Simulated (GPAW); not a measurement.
# CsPbBr3: optical spectrum from first principles

Wanted: where CsPbBr3 starts to absorb, how strongly, and its refractive index.

Calculated with GPAW 26.7.0; DFT, LDA, plane-wave PAW (GPAW data sets), scalar-relativistic, RPA, optical limit.

**1. Set-up**

The structure is cubic, space group Pm-3m (No. 221). Conventional cell: a = 5.870 Å, b = 5.870 Å, c = 5.870 Å, α = 90.00°, β = 90.00°, γ = 90.00°. Pb has 6 Br at 2.94 Å nearest. Cs has 12 Br at 4.15 Å nearest. Nearest to Br lie 2 Pb at 2.94 Å and 4 Cs at 4.15 Å. Farther neighbours and most contacts between anions are not listed.

**2. Ground state**

The self-consistent density comes first; it also tells whether there is a gap, which decides the occupations and the need for a Drude term.

This step: DFT, LDA, plane-wave PAW (GPAW data sets), scalar-relativistic, ground state (GPAW 26.7.0).

gs.py reads:

```python
from ase import Atoms
from ase.dft.bandgap import bandgap
from gpaw import GPAW, PW, FermiDirac

atoms = Atoms(['Pb', 'Cs', 'Br', 'Br', 'Br'],
              cell=[[5.870000000000, 0.000000000000, 0.000000000000],
                    [0.000000000000, 5.870000000000, 0.000000000000],
                    [0.000000000000, 0.000000000000, 5.870000000000]],
              scaled_positions=[[0.500000000000, 0.500000000000, 0.500000000000],
                                [0.000000000000, 0.000000000000, 0.000000000000],
                                [0.500000000000, 0.500000000000, 0.000000000000],
                                [0.500000000000, 0.000000000000, 0.500000000000],
                                [0.000000000000, 0.500000000000, 0.500000000000]],
              pbc=[True, True, True])
atoms.calc = GPAW(mode=PW(400), xc='LDA', kpts={'size': (4, 4, 4), 'gamma': True},
                  occupations=FermiDirac(0.05), maxiter=150, txt='gs.txt')
print('energy (eV)', atoms.get_potential_energy())
print('Fermi level (eV)', atoms.calc.get_fermi_level())
print('valence electrons', atoms.calc.get_number_of_electrons())
print('gap (eV)', bandgap(atoms.calc, output=None)[0])
print('direct gap (eV)', bandgap(atoms.calc, direct=True, output=None)[0])
atoms.calc.write('gs.gpw')
```

On the command line:

```sh
$ OMP_NUM_THREADS=1 python gs.py
```

Numbers of over 12 decimals in the logs are rounded to 6 here.

The log of the run:

```text
__  _  _
 | _ |_)|_||  |
 |__||  | ||/\| - 26.7.0

Versions:
  Python: 3.12.14
  ASE:    3.29.0
  Numpy:  2.5.5
  Scipy:  1.18.1
  Libxc:  7.0.0

Input parameters:
  mode=PW(ecut=400.0),
  kpts=MonkhorstPack(size=(4, 4, 4), gamma=True),
  maxiter=150,
  occupations=Occupations(name='fermi-dirac', width=0.05, fixmagmom=False),
  xc=XC(name='LDA')

Diagonalizing LCAO Hamiltonian
Converting LCAO to pw mode
     .-------------.
    /|             |
   / |             |
  /  |             |
 *   |             |
 |   |             |
 | Br|    Pb       |
 |   .-------------.
 |  /   Br        /
 | /      Br     /
 |/             /
 Cs------------*

Atoms  # Å, Bohr magnetons
|   | symbol |        x |        y |        z |    initial magnetic moments |
| 0 |     Pb | 2.935000 | 2.935000 | 2.935000 | ( 0.0000,  0.0000,  0.0000) |
| 1 |     Cs | 0.000000 | 0.000000 | 0.000000 | ( 0.0000,  0.0000,  0.0000) |
| 2 |     Br | 2.935000 | 2.935000 | 0.000000 | ( 0.0000,  0.0000,  0.0000) |
| 3 |     Br | 2.935000 | 0.000000 | 2.935000 | ( 0.0000,  0.0000,  0.0000) |
| 4 |     Br | 0.000000 | 2.935000 | 2.935000 | ( 0.0000,  0.0000,  0.0000) |

Unit cell  # Å
| periodic |        x |        y |        z |  lengths |    angles |
|      yes | 5.870000 | 0.000000 | 0.000000 | 5.870000 | 90.000000 |
|      yes | 0.000000 | 5.870000 | 0.000000 | 5.870000 | 90.000000 |
|      yes | 0.000000 | 0.000000 | 5.870000 | 5.870000 | 90.000000 |

Number of symmetries: 48
Symmetry operations  # r_c * U_cc + t_c -> r_c
|    | kind |            matrix            |
|  0 |  E   |  1, 0, 0,  0, 1, 0,  0, 0, 1 |
|  1 |  σ   |  1, 0, 0,  0, 1, 0,  0, 0,-1 |
|  2 |  σ   |  1, 0, 0,  0, 0, 1,  0, 1, 0 |
|  3 |  C4  |  1, 0, 0,  0, 0, 1,  0,-1, 0 |
|  4 |  C4  |  1, 0, 0,  0, 0,-1,  0, 1, 0 |
|  5 |  σ   |  1, 0, 0,  0, 0,-1,  0,-1, 0 |
|  6 |  σ   |  1, 0, 0,  0,-1, 0,  0, 0, 1 |
|  7 |  C2  |  1, 0, 0,  0,-1, 0,  0, 0,-1 |
|  8 |  σ   |  0, 1, 0,  1, 0, 0,  0, 0, 1 |
|  9 |  C2  |  0, 1, 0,  1, 0, 0,  0, 0,-1 |
| 10 |  C3  |  0, 1, 0,  0, 0, 1,  1, 0, 0 |
| 11 |  S6  |  0, 1, 0,  0, 0, 1, -1, 0, 0 |
| 12 |  S6  |  0, 1, 0,  0, 0,-1,  1, 0, 0 |
| 13 |  C3  |  0, 1, 0,  0, 0,-1, -1, 0, 0 |
| 14 |  C4  |  0, 1, 0, -1, 0, 0,  0, 0, 1 |
| 15 |  S4  |  0, 1, 0, -1, 0, 0,  0, 0,-1 |
| 16 |  C3  |  0, 0, 1,  1, 0, 0,  0, 1, 0 |
| 17 |  S6  |  0, 0, 1,  1, 0, 0,  0,-1, 0 |
| 18 |  σ   |  0, 0, 1,  0, 1, 0,  1, 0, 0 |
| 19 |  C4  |  0, 0, 1,  0, 1, 0, -1, 0, 0 |
| 20 |  C2  |  0, 0, 1,  0,-1, 0,  1, 0, 0 |
| 21 |  S4  |  0, 0, 1,  0,-1, 0, -1, 0, 0 |
| 22 |  S6  |  0, 0, 1, -1, 0, 0,  0, 1, 0 |
| 23 |  C3  |  0, 0, 1, -1, 0, 0,  0,-1, 0 |
| 24 |  S6  |  0, 0,-1,  1, 0, 0,  0, 1, 0 |
| 25 |  C3  |  0, 0,-1,  1, 0, 0,  0,-1, 0 |
| 26 |  C4  |  0, 0,-1,  0, 1, 0,  1, 0, 0 |
| 27 |  σ   |  0, 0,-1,  0, 1, 0, -1, 0, 0 |
| 28 |  S4  |  0, 0,-1,  0,-1, 0,  1, 0, 0 |
| 29 |  C2  |  0, 0,-1,  0,-1, 0, -1, 0, 0 |
| 30 |  C3  |  0, 0,-1, -1, 0, 0,  0, 1, 0 |
| 31 |  S6  |  0, 0,-1, -1, 0, 0,  0,-1, 0 |
| 32 |  C4  |  0,-1, 0,  1, 0, 0,  0, 0, 1 |
| 33 |  S4  |  0,-1, 0,  1, 0, 0,  0, 0,-1 |
| 34 |  S6  |  0,-1, 0,  0, 0, 1,  1, 0, 0 |
| 35 |  C3  |  0,-1, 0,  0, 0, 1, -1, 0, 0 |
| 36 |  C3  |  0,-1, 0,  0, 0,-1,  1, 0, 0 |
| 37 |  S6  |  0,-1, 0,  0, 0,-1, -1, 0, 0 |
| 38 |  σ   |  0,-1, 0, -1, 0, 0,  0, 0, 1 |
| 39 |  C2  |  0,-1, 0, -1, 0, 0,  0, 0,-1 |
| 40 |  σ   | -1, 0, 0,  0, 1, 0,  0, 0, 1 |
| 41 |  C2  | -1, 0, 0,  0, 1, 0,  0, 0,-1 |
| 42 |  C2  | -1, 0, 0,  0, 0, 1,  0, 1, 0 |
| 43 |  S4  | -1, 0, 0,  0, 0, 1,  0,-1, 0 |
| 44 |  S4  | -1, 0, 0,  0, 0,-1,  0, 1, 0 |
| 45 |  C2  | -1, 0, 0,  0, 0,-1,  0,-1, 0 |
| 46 |  C2  | -1, 0, 0,  0,-1, 0,  0, 0, 1 |
| 47 |  i   | -1, 0, 0,  0,-1, 0,  0, 0,-1 |

BZ-sampling:
  Number of BZ points: 64
  Number of IBZ points: 10

  Monkhorst-Pack size: [4, 4, 4]
  Monkhorst-Pack shift: [0.125, 0.125, 0.125]

K-points  # in reciprocal-cell coordinates
|   |                                coordinates |     weight |
| 0 | (  0.00000000,   0.00000000,   0.00000000) | 0.01562500 |
| 1 | (  0.25000000,   0.00000000,   0.00000000) | 0.09375000 |
| 2 | (  0.25000000,   0.25000000,   0.00000000) | 0.18750000 |
| 3 | (  0.25000000,   0.25000000,   0.25000000) | 0.12500000 |
| 4 | (  0.50000000,   0.00000000,   0.00000000) | 0.04687500 |
| 5 | (  0.50000000,   0.25000000,   0.00000000) | 0.18750000 |
| 6 | (  0.50000000,   0.25000000,   0.25000000) | 0.18750000 |
| 7 | (  0.50000000,   0.50000000,   0.00000000) | 0.04687500 |
| 8 | (  0.50000000,   0.50000000,   0.25000000) | 0.09375000 |
| 9 | (  0.50000000,   0.50000000,   0.50000000) | 0.01562500 |

Plane wave coefficients: 3743
Cutoff: 400.0 eV

Spin-components: 1 (collinear spins)
Bands:           26
Projectors:      26
Spin-degeneracy: 2
Datatype:        complex128

Parallelization:
  kpt:    1
  domain: 1
  band:   1

Density:
  Valence electrons: 44.0
  Components: 1
  Grid points: [28 28 28]
  Charge: 0.0  # |e|

Potential:
  Grid points: [28 28 28]

species:
  Pb:
    name:    Lead
    id:
    Z:       82.0
    valence: 14
    core:    68
    charge:  0.0  # [|e|]
    compensation charges:
      type: gauss
      rc: 0.38  # [Å]
      lmax: 2
    cutoffs:
      filter: 2.36  # [Å]
      core: 2.43  # [Å]
    projectors
    | kind |    occ | energy [eV] | rcut [Å] |
    |   6s |  2.000 |     -12.249 |    1.259 |
    |   6p |  2.000 |      -3.713 |    1.275 |
    |   5d | 10.000 |     -21.326 |    1.217 |
    |    s |        |      14.962 |    1.259 |
    |    p |        |      23.498 |    1.275 |
    |    d |        |       5.885 |    1.217 |

    Using partial waves for Pb as LCAO basis

  Cs:
    name:    Caesium
    id:
    Z:       55.0
    valence: 9
    core:    46
    charge:  0.0  # [|e|]
    compensation charges:
      type: gauss
      rc: 0.33  # [Å]
      lmax: 2
    cutoffs:
      filter: 2.06  # [Å]
      core: 2.51  # [Å]
    projectors
    | kind |    occ | energy [eV] | rcut [Å] |
    |   5s |  2.000 |     -26.872 |    1.164 |
    |   6s |  1.000 |      -2.224 |    1.164 |
    |   5p |  6.000 |     -13.611 |    1.058 |
    |    p |        |      13.601 |    1.058 |
    |    d |        |       0.000 |    1.058 |

    Using partial waves for Cs as LCAO basis

  Br:
    name:    Bromine
    id:
    Z:       35.0
    valence: 7
    core:    28
    charge:  0.0  # [|e|]
    compensation charges:
      type: gauss
      rc: 0.35  # [Å]
      lmax: 2
    cutoffs:
      filter: 1.98  # [Å]
      core: 2.38  # [Å]
    projectors
    | kind |    occ | energy [eV] | rcut [Å] |
    |   4s |  2.000 |     -20.306 |    1.111 |
    |   4p |  5.000 |      -8.003 |    1.111 |
    |    s |        |       6.906 |    1.111 |
    |    p |        |      19.208 |    1.111 |
    |    d |        |       0.000 |    1.111 |

    Using partial waves for Br as LCAO basis

Reference energy: -991042.832062  # eV

eigensolver:
  PPCG
  Converge bands: occupied
  niter=2

density mixing:
  MSR1-Mixer
  Pratt-step length: 0.05
  Maximum mixing coefficient: 0.75
  Old densities: 10
  SVD Regularization: 0.005
  Good broyden scale: 1.0
  Trust region scale: 1.0
  Backstep threshold: 4.0
  History deletion threshold: 6.0
  Fourier metric: weight=20.0, sigma=0.015

occupation numbers:
  Fermi-Dirac:
    width: 0.0500  # eV

poisson solver:
  ecut: 3200.0  # eV

xc functional:
  name: None

convergence criteria:
- Maximum [total energy] change in last 3 cyles: 0.0005 eV / valence electron
- Maximum integral of absolute [dens]ity change: 0.0001 electrons / valence electron
- Maximum integral of absolute [eigenst]ate change: 4e-08 eV^2 / valence electron
maximum number of iterations: 150

SCF iterations
|iter     |      energy | eigst |  dens |
|iter:   1||  -18.446807 | -0.19 |       |
|iter:   2||  -18.349369 | -2.15 | -1.31 |
|iter:   3||  -17.897107 | -1.64 | -1.35 |
|iter:   4||  -17.889218 | -3.46 | -1.94 |
|iter:   5||  -17.888879c| -4.64 | -2.39 |
|iter:   6||  -17.888907c| -5.59 | -3.11 |
|iter:   7||  -17.888910c| -6.66 | -3.74 |
|iter:   8||  -17.888911c| -7.45c| -4.40c|

Converged in 8 steps
SCF loop duration: 11.211 s (1.401 s/step)
Energy contributions relative to reference atoms: (reference = -991042.832062)

Energy contributions:
  Kinetic:          26.224130
  Coulomb:         -27.192402
  Zero:             -0.182798
  External:          0.000000
  Xc:              -16.737840
  Entropy:          -0.000000
  Spinorbit:         0.000000
  ----------------------------
  Free energy:     -17.888911
  Extrapolated:    -17.888911

dipole moment: (-56.344785, -56.344785, -56.344785)  # |e|*Ang

Fermi level: 2.953
Eigenvalues  # (at kpt = [0.000, 0.000, 0.000])
| band index |      eig [eV] | occ [0-2] |
|          0 |       -19.110 |     2.000 |
|        ... |               |           |
|         14 |        -2.072 |     2.000 |
|         15 |        -2.072 |     2.000 |
|         16 |         0.177 |     2.000 |
|         17 |         0.177 |     2.000 |
|         18 |         0.177 |     2.000 |
|         19 |         0.295 |     2.000 |
|         20 |         0.295 |     2.000 |
|         21 |         0.295 |     2.000 |
|         22 |         4.984 |     0.000 |
|         23 |         8.163 |     0.000 |
|         24 |         8.163 |     0.000 |
|         25 |         8.163 |     0.000 |

Gap: 1.330 eV
Transition (v -> c):
  (s=0, k=9, n=21, [0.50, 0.50, 0.50]) -> (s=0, k=9, n=22, [0.50, 0.50, 0.50])
No difference between direct/indirect transitions

--- standard output ---
energy (eV) -17.888911
Fermi level (eV) 2.953047
valence electrons 44.0
gap (eV) 1.329555
direct gap (eV) 1.329555
```

Wall time 13 s (1 thread of Arm Neoverse V2, shared host); peak memory 0.18 GiB.

This step gave:

```
energy                 : -17.89 eV
Fermi energy           : 2.953 eV
gap on the k-mesh      : 1.330 eV
direct gap on the mesh : 1.330 eV
electrons              : 44
```

There is a gap, 1.33 eV on this mesh (points off the mesh can give less), so no carriers' term is needed.

**3. Bands for the response**

At the fixed density, many empty bands are solved on the mesh of the response, since the spectrum sums over them.

This step: DFT, LDA, plane-wave PAW (GPAW data sets), scalar-relativistic, bands at fixed density (GPAW 26.7.0).

nscf.py reads:

```python
from ase.dft.bandgap import bandgap
from gpaw import GPAW, FermiDirac

calc = GPAW('gs.gpw').fixed_density(kpts={'size': (6, 6, 6), 'gamma': True}, nbands=92, convergence={'bands': 86},
                                    occupations=FermiDirac(0.001), txt='nscf.txt')
print('gap (eV)', bandgap(calc, output=None)[0])
print('direct gap (eV)', bandgap(calc, direct=True, output=None)[0])
print('top band over the Fermi level (eV)', min(calc.get_eigenvalues(kpt=k)[85] for k in range(len(calc.get_ibz_k_points()))) - calc.get_fermi_level())
calc.write('full.gpw', mode='all')
```

On the command line:

```sh
$ OMP_NUM_THREADS=1 python nscf.py
```

The log of the run:

```text
Diagonalizing LCAO Hamiltonian
Converting LCAO to pw mode
convergence criteria:
- Maximum integral of absolute [eigenst]ate change: 4e-08 eV^2 / valence electron
maximum number of iterations: 150

SCF iterations
|iter     |      energy | eigst |  dens |
|iter:   1||             | +3.54 |       |
|iter:   2||             | +2.36 |       |
|iter:   3||             | +1.47 |       |
|iter:   4||             | +0.52 |       |
|iter:   5||             | -0.20 |       |
|iter:   6||             | -0.87 |       |
|iter:   7||             | -1.42 |       |
|iter:   8||             | -2.02 |       |
|iter:   9||             | -2.60 |       |
|iter:  10||             | -3.16 |       |
[... 21 further cycles ...]
|iter:  32||             | -7.07 |       |
|iter:  33||             | -7.12 |       |
|iter:  34||             | -7.12 |       |
|iter:  35||             | -7.18 |       |
|iter:  36||             | -7.11 |       |
|iter:  37||             | -7.13 |       |
|iter:  38||             | -7.39 |       |
|iter:  39||             | -7.38 |       |
|iter:  40||             | -7.37 |       |
|iter:  41||             | -7.54c|       |
SCF steps: 41
  __  _  _
 | _ |_)|_||  |
 |__||  | ||/\| - 26.7.0

Versions:
  Python: 3.12.14
  ASE:    3.29.0
  Numpy:  2.5.5
  Scipy:  1.18.1
  Libxc:  7.0.0

Input parameters:
  mode=PW(ecut=400.0),
  convergence={'bands': 86},
  gpts=array([28, 28, 28]),
  kpts=MonkhorstPack(size=(6, 6, 6), gamma=True),
  maxiter=150,
  nbands=92,
  occupations=Occupations(name='fermi-dirac', width=0.001, fixmagmom=False),
  parallel={},
  xc=XC(name='LDA')

--- standard output ---
gap (eV) 1.329555
direct gap (eV) 1.329555
top band over the Fermi level (eV) 22.696020
```

The job ended after 5 min (1 thread; peak memory 0.31 GiB).

(Part 1 of 2 ends here.)

[Machine, clock and banner lines and Python warnings are left out of the logs.]

[Logs are printed without paths, hosts, clocks, repeated set-up lines and the standing remarks that a program may print on its own settings, such as how far it seeks lower states.]

[Hosts, paths, dates, database ids (printed as entryN), source tags and the programs' standing remarks are cut or masked in the printed files.]
